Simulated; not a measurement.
# CdI2 (model structure): what the settings do to the optical spectrum, part 2 of 2

Settings are changed, step by step, from a base run on CdI2 (model structure). The cell was made here by substitution or stacking, whether or not such a phase is known.

DFT, PBE, plane-wave PAW, default files, scalar-relativistic, independent-particle optical response without local fields.

So far. Step 5 (Hybrid HSE06): Against “PBE on a coarse mesh, 6×6×1”: The static polarisability goes from 2.55 to 1.92 Å and the least direct gap goes from 2.66 to 3.64 eV, at 83 times that run's time. Step 6 (Uniaxial strain, x -4.0 %): The static polarisability goes from 2.68 to 2.72 Å, the least direct gap goes from 2.66 to 2.68 eV, the onset goes from 2.88 to 2.96 eV and the strongest peak goes from 5.35 to 5.38 eV, at 2.3 times the base run's time.

In doubt: masses and optical values from hybrid runs of this build are listed as unsure, which bears on optical spectra.

### 7. One more variant

In this try the input is made faulty on purpose, to show what that does.

Contents of input.yaml:

```yaml
crystal:
  lattice:
    - [4.327745604, 0.0, 0.0]
    - [2.163872802, 3.7479376342, 0.0]
    - [0.0, 0.0, 18.44]
  atoms:
    - { symbol: I, position: [0.0, 0.0, 0.593210603] }
    - { symbol: I, position: [0.3333333333, 0.3333333333, 0.406789397] }
    - { symbol: Cd, position: [0.6666666667, 0.6666666667, 0.5] }
kpoints:
  mp_grid: { grid: [7, 7, 1] }
scf:
  occupations: { method: fixed }
  max_iter: 60
hamiltonian:
  xc: pbe
  pseudopotentials: { kind: paw }
output:
  optics:
    e_range: [0, 12]
    de: 0.05
    sigma: 0.15
    nscf_kmesh: { grid: [12, 12, 1] }
    bands: { spectra_wanted_up_to: 12 }
    scheme: tetrahedron
```

On the command line:

```sh
$ dft run input.yaml --threads 4 --pin off --max-ram 8192MiB --backend cpu --events-out ev --progress --plain --runs-dir out
```

Numbers of over 12 decimals in the logs are rounded to 6 here.

Log:

```text
Error: YAML parse error: error: line 25 column 5: unknown variant `tetrahedron`, expected one of fermi_dirac, gaussian, methfessel_paxton
  --> <input>:25:5
   |
23 |     nscf_kmesh: { grid: [12, 12, 1] }
24 |     bands: { spectra_wanted_up_to: 12 }
25 |     scheme: tetrahedron
   |     ^ unknown variant `tetrahedron`, expected one of fermi_dirac, gaussian, methfessel_paxton
```

The job ended after 0.03 s (4 threads of Intel Xeon 6975P-C (Granite Rapids), shared host; peak memory 0.03 GiB).

The run ended with an error.

The program's message: “Error: YAML parse error: error: line 25 column 5: unknown variant `tetrahedron`, expected one of fermi_dirac, gaussian, methfessel_paxton”

The change that led to it: output.optics.scheme = "tetrahedron".

The base run's input doesn't have this fault.

### 8. Functional PBEsol

Another local or semilocal functional on the same cell shows how much of the result is the choice of functional.

This step: DFT, PBEsol, plane-wave PAW, default files, scalar-relativistic, independent-particle optical response without local fields.

input.yaml: that of step 7 with these lines changed.

```diff
@@ -13,5 +13,4 @@
   occupations: { method: fixed }
-  max_iter: 60
 hamiltonian:
-  xc: pbe
+  xc: pbesol
   pseudopotentials: { kind: paw }
@@ -24,2 +23 @@
     bands: { spectra_wanted_up_to: 12 }
-    scheme: tetrahedron
```

Log:

```text
[...]
Crystal: 3 atoms, lattice volume = 299.099 Å³
Basis set: ecut = 420 eV, 5899 PW (Γ)
Bands: 33, of which v1, the nominal top of the filled ones, is band 27 counted from 1 (26 counted from 0)
[...]
k-points: 8 of 49
[...]
SCF 1 converged in 10 iterations: F = -23050.255119 eV  dr2 = 2.67e-13
[...]
SCF converged after 10 iterations
Free energy (F): -23050.255119 eV
[...]
Fermi energy:    -1.997102 eV
[...]
(head of the table of spectra)
# eps_inf(xx yy zz) = 2.878280 2.878280 2.588510
# eps_inf_bands = all
# eps_inf_summed_bands(xx yy zz) = 2.820681 2.820681 2.530725
# eps_inf_completed(xx yy zz) = 2.878280 2.878280 2.588510
# k_sum = mesh_cells
# eps2_relative_error = 0.0012
# eps_inf_relative_error = 0.0039
# f_sum_n_eff(xx yy zz) = 20.001832 20.001832 19.961167 of n_electrons = 54.000000
# f_sum_n_eff_momentum_only(xx yy zz) = 14.484581 14.484581 14.403003
# n_bands = 67
# n_bands_set_by = photon_energy
# valid_up_to_ev = 16.989210
# evaluated_top_ev = 120.900000
# all_electron_strengths = true
# band_completion = completed
# lanczos_steps = 8
# wanted_up_to_ev = 12.000000
# change_inside_cells = 0.0003 (estimated)
```

It took 20 s on 4 threads; peak memory 1.5 GiB; 71 s of CPU time.

This step gave:

```
static polarisability along x                         : 2.756 Å
onset (0.5 % absorbance, or the direct gap if higher) : 2.816 eV
strongest absorbance peak                             : 5.284 eV
peak absorbance                                       : 20.81 %
least direct gap on the mesh                          : 2.604 eV
spectra valid up to                                   : 16.99 eV
program's estimate of the k-sum error in Im epsilon   : 0.12 %
electrons in the f-sum                                : 20.00
```

The absorbance of the free sheet has structure finer than the step of the table below, so its rows give means over 0.5 eV, whole bins alone (the curve runs from 0 to 12 eV). Peaks (eV: height): base run 3.95: 15.0, 5.35: 19.6, 6.65: 16.2, 7.25: 13.5, 8.20: 13.8; functional PBEsol 3.90: 15.1, 5.30: 20.7, 6.60: 15.8, 7.20: 13.7, 8.15: 13.7.

The runs together. Absorbance of the free sheet against photon energy; means over each step:

| photon energy (eV) | base run (%) | functional PBEsol (%) |
| --- | --- | --- |
| 2.0 | 0 | 0 |
| 2.5 | 0.0177 | 0.0403 |
| 3.0 | 1.64 | 2.05 |
| 3.5 | 5.44 | 6.08 |
| 4.0 | 12.2 | 11.9 |
| 4.5 | 7.03 | 7.46 |
| 5.0 | 10.7 | 12.3 |
| 5.5 | 14.9 | 14.1 |
| 6.0 | 8.32 | 8.33 |
| 6.5 | 13.9 | 13.8 |
| 7.0 | 12.0 | 12.3 |
| 7.5 | 11.5 | 11.1 |
| 8.0 | 11.5 | 11.8 |
| 8.5 | 10.5 | 9.93 |
| 9.0 | 8.35 | 8.00 |
| 9.5 | 6.56 | 6.45 |
| 10.0 | 6.26 | 5.97 |
| 10.5 | 6.34 | 6.16 |
| 11.0 | 5.11 | 5.01 |
| 11.5 | 4.33 | 4.29 |

The static polarisability goes from 2.68 to 2.76 Å, the least direct gap goes from 2.66 to 2.60 eV, the onset goes from 2.88 to 2.82 eV and the strongest peak goes from 5.35 to 5.28 eV, at about the same cost.

### 9. Runs side by side

Missteps, static runs and runs along another axis are left out of this table.

Times are for 4 threads of Intel Xeon 6975P-C (Granite Rapids), shared host. The runs compared:

| no. | run | static polarisability along x (Å) | least direct gap on the mesh (eV) | time | memory (GiB) |
| --- | --- | --- | --- | --- | --- |
| 1 | spectrum | 2.683 | 2.661 | 16 s | 1.3 |
| 2 | PBE on a coarse mesh, 6×6×1 (k not converged) | 2.555 | 2.656 | 2.7 s | 0.59 |
| 3 | hybrid HSE06 (k not converged) | 1.923 | 3.640 | 3.8 min | 2.4 |
| 4 | uniaxial strain, x -4.0 % | 2.720 | 2.681 | 38 s | 1.8 |
| 5 | functional PBEsol | 2.756 | 2.604 | 20 s | 1.5 |

### 10. Summary of results

| Quantity | Value |
| --- | --- |
| static polarisability along x | 2.68 Å |
| onset (0.5 % absorbance, or the direct gap if higher) | 2.88 eV |
| strongest absorbance peak | 5.35 eV |
| peak absorbance | 19.6 % |

**Reading.** The static polarisability, missteps apart, moves most in “hybrid HSE06, against PBE on a coarse mesh, 6×6×1” (-25 %), “PBE on a coarse mesh, 6×6×1” (-5 %) and “functional PBEsol” (+3 %). In the base run the highest peak of the absorbance is 19.6 % of normally incident light, at 5.35 eV (E ∥ x, up to 12 eV). Across the runs of step 9 the static polarisability along x runs from 1.92 Å (hybrid HSE06 (k not converged)) to 2.76 Å (functional PBEsol), while the wall time spans a factor of 83. Excitons and phonon-assisted transitions are missing, and so are local fields; PBE gaps are as a rule too small, which pulls the onset down and the polarisability up. In the base run ε includes the program's bounded estimate of what the bands above those summed add. Spin-orbit coupling is left out although heavy atoms are present. In the base run the cell is 18.4 Å high, and the in-plane polarisability is (ε − 1) times that height over 4π; a run in another cell uses its own height.

[Logs are printed without paths, hosts, clocks, repeated set-up lines and the standing remarks that a program may print on its own settings, such as how far it seeks lower states.]

[Hosts, paths, dates, database ids (printed as entryN), source tags and the programs' standing remarks are cut or masked in the printed files.]
